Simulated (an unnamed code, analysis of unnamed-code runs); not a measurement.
## Li9S3N (Pm-3m), nudged elastic band: H transfer from N to S (q = +1)

Wanted: path and barrier of a jump of H in Li9S3N (Pm-3m) at charge +1. The case: H transfer from N to S, in a cell of 104 host atoms with 1 H put in.

Main program and level: unnamed code; plane-wave PAW DFT, PBEsol; nudged elastic band between two relaxed defect structures at fixed charge in a uniform background.

## (1) The structure

The cell holds 105 atoms: 72 Li, 24 S, 8 N and 1 H. Its edges and angles: a = 10.909 Å, b = 10.909 Å, c = 10.909 Å, α = 90.0°, β = 90.0°, γ = 90.0°. It derives from Li9S3N (space group Pm-3m). Nearest the centre at fractional (0.386, 0.500, 0.614): H105 at 0.73 Å, Li19 at 1.19 Å, Li44 at 1.19 Å, N104 at 1.76 Å, S51 at 2.09 Å, Li3 at 2.70 Å, Li27 at 2.70 Å, Li69 at 2.70 Å. The cell carries charge +1.

The cell's shortest repeat is 10.9 Å.

## (2) Relaxation of the start point, charge +1

A barrier is counted from a minimum, so both ends are relaxed first. Small random displacements break the symmetry of the ideal sites, so that the defect can distort if it gains by it. The charge of +1 is set by the electron count, and a uniform background keeps the cell neutral.

Contents of qp1.start/input.yaml:

```yaml
crystal:
  lattice:
    - [10.90945599, 0.0, 0.0]
    - [0.0, 10.90945599, 0.0]
    - [0.0, 0.0, 10.90945599]
  atoms:
    - { symbol: Li, position: [0.39151863, 0.10848137, 0.39151863] }
    - { symbol: Li, position: [0.10848137, 0.10848137, 0.10848137] }
    - { symbol: Li, position: [0.39151863, 0.39151863, 0.39151863] }
    - { symbol: Li, position: [0.10848137, 0.39151863, 0.10848137] }
    - { symbol: Li, position: [0.39151863, 0.10848137, 0.10848137] }
    - { symbol: Li, position: [0.39151863, 0.39151863, 0.10848137] }
    - { symbol: Li, position: [0.25, 0.25, 0.25] }
    - { symbol: Li, position: [0.10848137, 0.39151863, 0.39151863] }
    - { symbol: Li, position: [0.10848137, 0.10848137, 0.39151863] }
    - { symbol: S, position: [0.25, 0.25, 0.0] }
    - { symbol: S, position: [0.0, 0.25, 0.25] }
    - { symbol: S, position: [0.25, 0.0, 0.25] }
    - { symbol: "N", position: [0.0, 0.0, 0.0] }
    - { symbol: Li, position: [0.39151863, 0.10848137, 0.89151863] }
    - { symbol: Li, position: [0.10848137, 0.10848137, 0.60848137] }
    - { symbol: Li, position: [0.39151863, 0.39151863, 0.89151863] }
    - { symbol: Li, position: [0.10848137, 0.39151863, 0.60848137] }
    - { symbol: Li, position: [0.39151863, 0.10848137, 0.60848137] }
    - { symbol: Li, position: [0.39151863, 0.39151863, 0.60848137] }
    - { symbol: Li, position: [0.25, 0.25, 0.75] }
    - { symbol: Li, position: [0.10848137, 0.39151863, 0.89151863] }
    - { symbol: Li, position: [0.10848137, 0.10848137, 0.89151863] }
    - { symbol: S, position: [0.25, 0.25, 0.5] }
    - { symbol: S, position: [0.0, 0.25, 0.75] }
    - { symbol: S, position: [0.25, 0.0, 0.75] }
    - { symbol: "N", position: [0.0, 0.0, 0.5] }
    - { symbol: Li, position: [0.39151863, 0.60848137, 0.39151863] }
    - { symbol: Li, position: [0.10848137, 0.60848137, 0.10848137] }
    - { symbol: Li, position: [0.39151863, 0.89151863, 0.39151863] }
    - { symbol: Li, position: [0.10848137, 0.89151863, 0.10848137] }
    - { symbol: Li, position: [0.39151863, 0.60848137, 0.10848137] }
    - { symbol: Li, position: [0.39151863, 0.89151863, 0.10848137] }
    - { symbol: Li, position: [0.25, 0.75, 0.25] }
    - { symbol: Li, position: [0.10848137, 0.89151863, 0.39151863] }
    - { symbol: Li, position: [0.10848137, 0.60848137, 0.39151863] }
    - { symbol: S, position: [0.25, 0.75, 0.0] }
    - { symbol: S, position: [0.0, 0.75, 0.25] }
    - { symbol: S, position: [0.25, 0.5, 0.25] }
    - { symbol: "N", position: [0.0, 0.5, 0.0] }
    - { symbol: Li, position: [0.39151863, 0.60848137, 0.89151863] }
    - { symbol: Li, position: [0.10848137, 0.60848137, 0.60848137] }
    - { symbol: Li, position: [0.39151863, 0.89151863, 0.89151863] }
    - { symbol: Li, position: [0.10848137, 0.89151863, 0.60848137] }
    - { symbol: Li, position: [0.39151863, 0.60848137, 0.60848137] }
    - { symbol: Li, position: [0.39151863, 0.89151863, 0.60848137] }
    - { symbol: Li, position: [0.25, 0.75, 0.75] }
    - { symbol: Li, position: [0.10848137, 0.89151863, 0.89151863] }
    - { symbol: Li, position: [0.10848137, 0.60848137, 0.89151863] }
    - { symbol: S, position: [0.25, 0.75, 0.5] }
    - { symbol: S, position: [0.0, 0.75, 0.75] }
    - { symbol: S, position: [0.25, 0.5, 0.75] }
    - { symbol: "N", position: [0.0, 0.5, 0.5] }
    - { symbol: Li, position: [0.89151863, 0.10848137, 0.39151863] }
    - { symbol: Li, position: [0.60848137, 0.10848137, 0.10848137] }
    - { symbol: Li, position: [0.89151863, 0.39151863, 0.39151863] }
    - { symbol: Li, position: [0.60848137, 0.39151863, 0.10848137] }
    - { symbol: Li, position: [0.89151863, 0.10848137, 0.10848137] }
    - { symbol: Li, position: [0.89151863, 0.39151863, 0.10848137] }
    - { symbol: Li, position: [0.75, 0.25, 0.25] }
    - { symbol: Li, position: [0.60848137, 0.39151863, 0.39151863] }
    - { symbol: Li, position: [0.60848137, 0.10848137, 0.39151863] }
    - { symbol: S, position: [0.75, 0.25, 0.0] }
    - { symbol: S, position: [0.5, 0.25, 0.25] }
    - { symbol: S, position: [0.75, 0.0, 0.25] }
    - { symbol: "N", position: [0.5, 0.0, 0.0] }
    - { symbol: Li, position: [0.89151863, 0.10848137, 0.89151863] }
    - { symbol: Li, position: [0.60848137, 0.10848137, 0.60848137] }
    - { symbol: Li, position: [0.89151863, 0.39151863, 0.89151863] }
    - { symbol: Li, position: [0.60848137, 0.39151863, 0.60848137] }
    - { symbol: Li, position: [0.89151863, 0.10848137, 0.60848137] }
    - { symbol: Li, position: [0.89151863, 0.39151863, 0.60848137] }
    - { symbol: Li, position: [0.75, 0.25, 0.75] }
    - { symbol: Li, position: [0.60848137, 0.39151863, 0.89151863] }
    - { symbol: Li, position: [0.60848137, 0.10848137, 0.89151863] }
    - { symbol: S, position: [0.75, 0.25, 0.5] }
    - { symbol: S, position: [0.5, 0.25, 0.75] }
    - { symbol: S, position: [0.75, 0.0, 0.75] }
    - { symbol: "N", position: [0.5, 0.0, 0.5] }
    - { symbol: Li, position: [0.89151863, 0.60848137, 0.39151863] }
    - { symbol: Li, position: [0.60848137, 0.60848137, 0.10848137] }
    - { symbol: Li, position: [0.89151863, 0.89151863, 0.39151863] }
    - { symbol: Li, position: [0.60848137, 0.89151863, 0.10848137] }
    - { symbol: Li, position: [0.89151863, 0.60848137, 0.10848137] }
    - { symbol: Li, position: [0.89151863, 0.89151863, 0.10848137] }
    - { symbol: Li, position: [0.75, 0.75, 0.25] }
    - { symbol: Li, position: [0.60848137, 0.89151863, 0.39151863] }
    - { symbol: Li, position: [0.60848137, 0.60848137, 0.39151863] }
    - { symbol: S, position: [0.75, 0.75, 0.0] }
    - { symbol: S, position: [0.5, 0.75, 0.25] }
    - { symbol: S, position: [0.75, 0.5, 0.25] }
    - { symbol: "N", position: [0.5, 0.5, 0.0] }
    - { symbol: Li, position: [0.89151863, 0.60848137, 0.89151863] }
    - { symbol: Li, position: [0.60848137, 0.60848137, 0.60848137] }
    - { symbol: Li, position: [0.89151863, 0.89151863, 0.89151863] }
    - { symbol: Li, position: [0.60848137, 0.89151863, 0.60848137] }
    - { symbol: Li, position: [0.89151863, 0.60848137, 0.60848137] }
    - { symbol: Li, position: [0.89151863, 0.89151863, 0.60848137] }
    - { symbol: Li, position: [0.75, 0.75, 0.75] }
    - { symbol: Li, position: [0.60848137, 0.89151863, 0.89151863] }
    - { symbol: Li, position: [0.60848137, 0.60848137, 0.89151863] }
    - { symbol: S, position: [0.75, 0.75, 0.5] }
    - { symbol: S, position: [0.5, 0.75, 0.75] }
    - { symbol: S, position: [0.75, 0.5, 0.75] }
    - { symbol: "N", position: [0.5, 0.5, 0.5] }
    - { symbol: H, position: [0.433252, 0.5, 0.566748] }
total_charge: 1
basis:
  ecutwfc: 420
  xc_grid: 2
hamiltonian:
  xc: pbesol
kpoints:
  mp_grid: { grid: [1, 1, 1], shift: [0.25, 0.25, 0.25] }
scf:
  occupations: { method: fixed }
  max_iter: 120
output:
  forces: true
relax:
  f_tol: 0.02
  max_steps: 70
  random_displacement: { amplitude: 0.03, seed: 7335 }
```

Started as:

```bash
$ dft run input.yaml --threads 32 --pin off --max-ram 84787MiB --backend cuda --events-out ev --progress --plain --runs-dir out --max-vram 78GiB
```

Log:

```text
[... repeated set-up lines and file paths are left out, and long positions are rounded to six places ...]
[...]
Engine: dft, aarch64-unknown-linux-gnu
[...]
Pseudopotential: Li, paw, valence charge 3, recommended cutoff 420 eV (normal), Li.paw
Pseudopotential: S, paw, valence charge 6, recommended cutoff 420 eV (normal), S.paw
Pseudopotential: N, paw, valence charge 5, recommended cutoff 420 eV (normal), N.paw
Pseudopotential: H, paw, valence charge 1, recommended cutoff 420 eV (normal), H.paw
Functional definition: PBEsol
[...]
Crystal: 105 atoms, lattice volume = 1298.402 Å³
Basis set: ecut = 420 eV, 25413 PW (Γ), exchange–correlation on 150×150×150 points (8 copies of the dense FFT grid, shifted against one another)
[...]
SCF 1 converged in 7 iterations: F = -39011.276585 eV  dr2 = 5.06e-6
[...]
relax step   1: F+E_penalty+E_count = -39011.27658544 eV  Δ(F+E_penalty+E_count) = +0.000e0 eV  max|allowed force component| = 2.956e0 eV/Å  Δτ_max = 0.0000 Å  (7 SCF iters, dr2 threshold 1.00e-5 eV,  [...]
[... the SCF cycles and remarks between the steps are left out from here to the last step ...]
relax step   9: F+E_penalty+E_count = -39013.01856587 eV  Δ(F+E_penalty+E_count) = +1.389e-3 eV  max|allowed force component| = 4.975e-2 eV/Å  Δτ_max = 0.0187 Å  (6 SCF iters, dr2 threshold 1.25e-6 eV [...]
relax step  10: F+E_penalty+E_count = -39013.02127758 eV  Δ(F+E_penalty+E_count) = -1.322e-3 eV  max|allowed force component| = 3.576e-2 eV/Å  Δτ_max = 0.0093 Å  (7 SCF iters, accepted)
[...]
relax step  11: F+E_penalty+E_count = -39013.02138379 eV  Δ(F+E_penalty+E_count) = -1.062e-4 eV  max|allowed force component| = 2.676e-3 eV/Å  Δτ_max = 0.0041 Å  (6 SCF iters, accepted)
[...]
```

The job ended after 7.1 s (1 × NVIDIA GB200 with 32 threads of Arm Neoverse V2, shared host; peak memory 1.3 GiB; 35 s of CPU time).

Step by step:

```csv
step,energy less that of the first step (eV),largest force component (eV/Å)
1,0.0000,2.9564
3,-1.4527,1.7356
5,-1.6350,0.2067
7,-1.7125,1.1477
9,-1.7420,0.0497
11,-1.7448,0.0027
```

Relaxation step 9 was tried and not accepted.

The atoms that moved most (Å, from the sites as typed, ahead of the random displacement, the mean shift of all atoms taken out):

```csv
atom,dx,dy,dz,length
H105,0.723,0.003,0.306,0.785
Li44,-0.157,0.146,0.038,0.218
Li19,-0.154,-0.147,0.040,0.217
Li93,0.143,0.149,0.042,0.211
Li69,0.138,-0.149,0.038,0.207
Li46,-0.076,0.070,0.066,0.123
Li20,-0.076,-0.070,0.066,0.122
Li98,0.064,0.071,0.068,0.117
```

Neighbours of H105 at the end:

```csv
atom,distance (Å)
N104,1.043
Li93,1.891
Li44,1.892
Li69,1.892
Li19,1.894
Li87,2.840
Li27,2.842
Li60,2.843
Li3,2.846
```

Numbers from this step:

- free energy: -39013.0214 eV
- r.m.s. move of the farther half of the atoms: 0.01334 Å
- largest move from the ideal geometry of this structure, a common shift of the far atoms taken out: 0.7924 Å

The relaxation gained 1.745 eV and ended with a largest force component of 0.0027 eV/Å.

## (3) Relaxation of the end point, charge +1

The end point is relaxed in the same cell and settings, so that the two energies compare. Atoms more than 3.2 Å from the middle of the hop start where the first relaxation left them, the nearer ones on or close to their ideal places, with small random displacements.

Contents of qp1.end/input.yaml:

```yaml
crystal:
  lattice:
    - [10.90945599, 0.0, 0.0]
    - [0.0, 10.90945599, 0.0]
    - [0.0, 0.0, 10.90945599]
  atoms:
    - { symbol: Li, position: [0.39143671, 0.10801976, 0.39114472] }
    - { symbol: Li, position: [0.10798213, 0.10810286, 0.10889178] }
    - { symbol: Li, position: [0.39151863, 0.39151863, 0.39151863] }
    - { symbol: Li, position: [0.10814314, 0.39130915, 0.10850544] }
    - { symbol: Li, position: [0.39113691, 0.10828565, 0.10847745] }
    - { symbol: Li, position: [0.39144433, 0.39151779, 0.10812898] }
    - { symbol: Li, position: [0.24737296, 0.24751466, 0.24761096] }
    - { symbol: Li, position: [0.10787586, 0.39153435, 0.39117755] }
    - { symbol: Li, position: [0.10766994, 0.10785093, 0.39053077] }
    - { symbol: S, position: [0.24981139, 0.24995261, -0.00038076] }
    - { symbol: S, position: [-0.0001748, 0.2501814, 0.24965877] }
    - { symbol: S, position: [0.25003509, -2.131e-05, 0.24965656] }
    - { symbol: "N", position: [-0.00014625, 5.45e-06, 0.00093622] }
    - { symbol: Li, position: [0.39154501, 0.10829167, 0.89213105] }
    - { symbol: Li, position: [0.10775285, 0.10786247, 0.60789399] }
    - { symbol: Li, position: [0.39119971, 0.39141566, 0.8914032] }
    - { symbol: Li, position: [0.10746952, 0.39099092, 0.6083675] }
    - { symbol: Li, position: [0.39080467, 0.10760055, 0.60833568] }
    - { symbol: Li, position: [0.39151863, 0.39151863, 0.60848137] }
    - { symbol: Li, position: [0.24348902, 0.24362677, 0.75650742] }
    - { symbol: Li, position: [0.10815747, 0.39164901, 0.8921588] }
    - { symbol: Li, position: [0.10733163, 0.10752214, 0.89317005] }
    - { symbol: S, position: [0.24843464, 0.24857571, 0.49864678] }
    - { symbol: S, position: [-0.00014146, 0.24949785, 0.75057289] }
    - { symbol: S, position: [0.24935328, -5.55e-06, 0.75057571] }
    - { symbol: "N", position: [-0.00015683, -9.16e-06, 0.49951065] }
    - { symbol: Li, position: [0.39151863, 0.60848137, 0.39151863] }
    - { symbol: Li, position: [0.10825394, 0.60852738, 0.10855493] }
    - { symbol: Li, position: [0.39132679, 0.89209373, 0.39107149] }
    - { symbol: Li, position: [0.1078822, 0.89172297, 0.10883356] }
    - { symbol: Li, position: [0.39120008, 0.60844429, 0.10790201] }
    - { symbol: Li, position: [0.391412, 0.89166861, 0.10873028] }
    - { symbol: Li, position: [0.24740536, 0.75239891, 0.24763536] }
    - { symbol: Li, position: [0.10792431, 0.89214646, 0.39075476] }
    - { symbol: Li, position: [0.10764843, 0.60844823, 0.39094875] }
    - { symbol: S, position: [0.24983621, 0.75001056, -0.00041856] }
    - { symbol: S, position: [-0.0001589, 0.74980393, 0.24966649] }
    - { symbol: S, position: [0.25137909, 0.50001237, 0.25147566] }
    - { symbol: "N", position: [-0.00014346, 0.49999553, 0.00010727] }
    - { symbol: Li, position: [0.39133399, 0.60869484, 0.89146818] }
    - { symbol: Li, position: [0.10759076, 0.60882261, 0.60848108] }
    - { symbol: Li, position: [0.39145298, 0.89187937, 0.89207127] }
    - { symbol: Li, position: [0.10765462, 0.89195422, 0.6078247] }
    - { symbol: Li, position: [0.39151863, 0.60848137, 0.60848137] }
    - { symbol: Li, position: [0.39110325, 0.89233848, 0.60858975] }
    - { symbol: Li, position: [0.24354519, 0.75643318, 0.75655342] }
    - { symbol: Li, position: [0.10761639, 0.89248935, 0.89344691] }
    - { symbol: Li, position: [0.10792749, 0.60831549, 0.89188082] }
    - { symbol: S, position: [0.24847391, 0.7513808, 0.49871203] }
    - { symbol: S, position: [-0.00013026, 0.75051109, 0.75059444] }
    - { symbol: S, position: [0.25, 0.5, 0.75] }
    - { symbol: "N", position: [-0.00015106, 0.50000015, 0.49999726] }
    - { symbol: Li, position: [0.89199946, 0.10807072, 0.39074884] }
    - { symbol: Li, position: [0.60844191, 0.10834879, 0.10853608] }
    - { symbol: Li, position: [0.89191535, 0.39152597, 0.39106095] }
    - { symbol: Li, position: [0.60827071, 0.39137251, 0.10793971] }
    - { symbol: Li, position: [0.89156059, 0.108047, 0.10880073] }
    - { symbol: Li, position: [0.89156927, 0.39149563, 0.10871362] }
    - { symbol: Li, position: [0.75225195, 0.2475484, 0.24761446] }
    - { symbol: Li, position: [0.61327466, 0.3868089, 0.38979617] }
    - { symbol: Li, position: [0.60824574, 0.10782779, 0.39094366] }
    - { symbol: S, position: [0.74986244, 0.24998777, -0.00042311] }
    - { symbol: S, position: [0.49987465, 0.25152216, 0.25147793] }
    - { symbol: S, position: [0.74965776, -6.65e-06, 0.24967033] }
    - { symbol: "N", position: [0.49985256, 2.99e-06, 0.00010795] }
    - { symbol: Li, position: [0.89234444, 0.10776267, 0.89341958] }
    - { symbol: Li, position: [0.60872889, 0.10769597, 0.60847535] }
    - { symbol: Li, position: [0.89169886, 0.3916407, 0.89205077] }
    - { symbol: Li, position: [0.60848137, 0.39151863, 0.60848137] }
    - { symbol: Li, position: [0.89180657, 0.10781191, 0.60781118] }
    - { symbol: Li, position: [0.89223284, 0.3911991, 0.60859049] }
    - { symbol: Li, position: [0.75626321, 0.24371377, 0.75651185] }
    - { symbol: Li, position: [0.60857271, 0.39145952, 0.89150019] }
    - { symbol: Li, position: [0.60812433, 0.1081111, 0.89186793] }
    - { symbol: S, position: [0.75123254, 0.24861996, 0.49873486] }
    - { symbol: S, position: [0.49977481, 0.25090931, 0.74821577] }
    - { symbol: S, position: [0.75036579, 1.231e-05, 0.75059161] }
    - { symbol: "N", position: [0.49985585, -1.118e-05, 0.49999736] }
    - { symbol: Li, position: [0.89203346, 0.60863006, 0.39117334] }
    - { symbol: Li, position: [0.60840745, 0.60847951, 0.10800672] }
    - { symbol: Li, position: [0.8919008, 0.8920781, 0.39069506] }
    - { symbol: Li, position: [0.60833645, 0.89147665, 0.1084971] }
    - { symbol: Li, position: [0.89133551, 0.60851797, 0.10846555] }
    - { symbol: Li, position: [0.89181318, 0.8919384, 0.10905422] }
    - { symbol: Li, position: [0.75226093, 0.75239672, 0.24767263] }
    - { symbol: Li, position: [0.60853181, 0.89218287, 0.39120213] }
    - { symbol: Li, position: [0.6129962, 0.61320812, 0.38967738] }
    - { symbol: S, position: [0.74988962, 0.75003049, -0.00045461] }
    - { symbol: S, position: [0.49989984, 0.74845632, 0.2514707] }
    - { symbol: S, position: [0.74831301, 0.50004084, 0.25147036] }
    - { symbol: "N", position: [0.49984359, 0.49999234, -0.00050014] }
    - { symbol: Li, position: [0.89180467, 0.60850587, 0.89212075] }
    - { symbol: Li, position: [0.60848137, 0.60848137, 0.60848137] }
    - { symbol: Li, position: [0.89228439, 0.89247357, 0.89335412] }
    - { symbol: Li, position: [0.60862927, 0.89216256, 0.60840871] }
    - { symbol: Li, position: [0.89202714, 0.60882003, 0.60837622] }
    - { symbol: Li, position: [0.89207528, 0.89219665, 0.60805854] }
    - { symbol: Li, position: [0.75637068, 0.75651361, 0.75666844] }
    - { symbol: Li, position: [0.60839925, 0.89194686, 0.89215262] }
    - { symbol: Li, position: [0.60833681, 0.60855766, 0.89128271] }
    - { symbol: S, position: [0.75123672, 0.75138204, 0.49876889] }
    - { symbol: S, position: [0.49981344, 0.74904785, 0.74823337] }
    - { symbol: S, position: [0.7489039, 0.49996594, 0.74822768] }
    - { symbol: "N", position: [0.5, 0.5, 0.5] }
    - { symbol: H, position: [0.338133, 0.5, 0.661867] }
total_charge: 1
basis:
  ecutwfc: 420
  xc_grid: 2
hamiltonian:
  xc: pbesol
kpoints:
  mp_grid: { grid: [1, 1, 1], shift: [0.25, 0.25, 0.25] }
scf:
  occupations: { method: fixed }
  max_iter: 120
output:
  forces: true
relax:
  f_tol: 0.02
  max_steps: 70
  random_displacement: { amplitude: 0.01, seed: 7335 }
```

Log:

```text
[...]
Crystal: 105 atoms, lattice volume = 1298.402 Å³
Basis set: ecut = 420 eV, 25413 PW (Γ), exchange–correlation on 150×150×150 points (8 copies of the dense FFT grid, shifted against one another)
Bands: 305, of which v1, the nominal top of the filled ones, is band 200 counted from 1 (199 counted from 0)
[...]
automatic band count: iteration 1 solves 259 bands in place of 305: the levels show a gap, and the empty bands left out lie too high to hold charge; the band table lists the bands solved (type scf.n_e [...]
[...]
SCF 7 converged in 5 iterations: F = -39010.826534 eV  dr2 = 8.94e-8
[...]
relax step   8: F+E_penalty+E_count = -39010.82666892 eV  Δ(F+E_penalty+E_count) = -1.354e-4 eV  max|allowed force component| = 1.175e-2 eV/Å  Δτ_max = 0.0062 Å  (5 SCF iters, accepted)
[...]
relax step  11: F+E_penalty+E_count = -39010.83366403 eV  Δ(F+E_penalty+E_count) = -4.868e-3 eV  max|allowed force component| = 2.761e-1 eV/Å  Δτ_max = 0.1912 Å  (7 SCF iters, dr2 threshold 2.17e-6 eV [...]
[...]
relax step  17: F+E_penalty+E_count = -39010.94226631 eV  Δ(F+E_penalty+E_count) = -3.321e-7 eV  max|allowed force component| = 2.074e-2 eV/Å  Δτ_max = 0.0000 Å  (4 SCF iters, accepted)
[...]
SCF converged after 5 iterations
[...]
```

Run time: 10 s. Hardware: 1 × NVIDIA GB200 with 32 threads; peak memory 1.4 GiB; 55 s of CPU time.

The steps of the relaxation:

```csv
step,energy less that of the first step (eV),largest force component (eV/Å)
1,0.0000,2.1951
3,-1.0724,0.6667
5,-1.1531,0.0182
7,-1.1536,0.0182
9,-1.1538,0.0077
11,-1.1607,0.2761
13,-1.1971,0.2847
15,-1.2614,0.3145
17,-1.2693,0.0207
18,-1.2696,0.0045
```

The atoms that moved most (Å, from the sites as typed, ahead of the random displacement):

```csv
atom,dx,dy,dz,length
H105,0.393,0.034,0.979,1.055
Li44,0.044,0.102,-0.157,0.192
Li40,0.055,0.111,0.147,0.192
Li19,0.041,-0.094,-0.146,0.178
Li16,0.046,-0.098,0.136,0.175
Li17,-0.026,-0.067,-0.109,0.131
Li41,-0.025,0.063,-0.104,0.124
Li98,-0.062,-0.065,-0.081,0.121
```

Neighbours of H105 at the end:

```csv
atom,distance (Å)
S51,1.388
Li40,2.110
Li16,2.133
Li44,2.139
Li19,2.165
S102,2.971
N91,3.034
S76,3.034
N104,3.081
```

This step gave:

| Property | Result |
| --- | --- |
| free energy | -39010.9425 eV |
| r.m.s. move of the farther half of the atoms | 0.01874 Å |
| largest move from the ideal geometry of this structure, a common shift of the far atoms taken out | 1.063 Å |

The relaxation gained 1.270 eV and ended with a largest force component of 0.0045 eV/Å. The end lies 2.079 eV above the start.

(Continued in part 2 of 3.)

[Logs are printed without paths, hosts, clocks, repeated set-up lines and the standing remarks that a program may print on its own settings, such as how far it seeks lower states.]

[Hosts, paths, dates, database ids (printed as entryN), source tags and the programs' standing remarks are cut or masked in the printed files.]
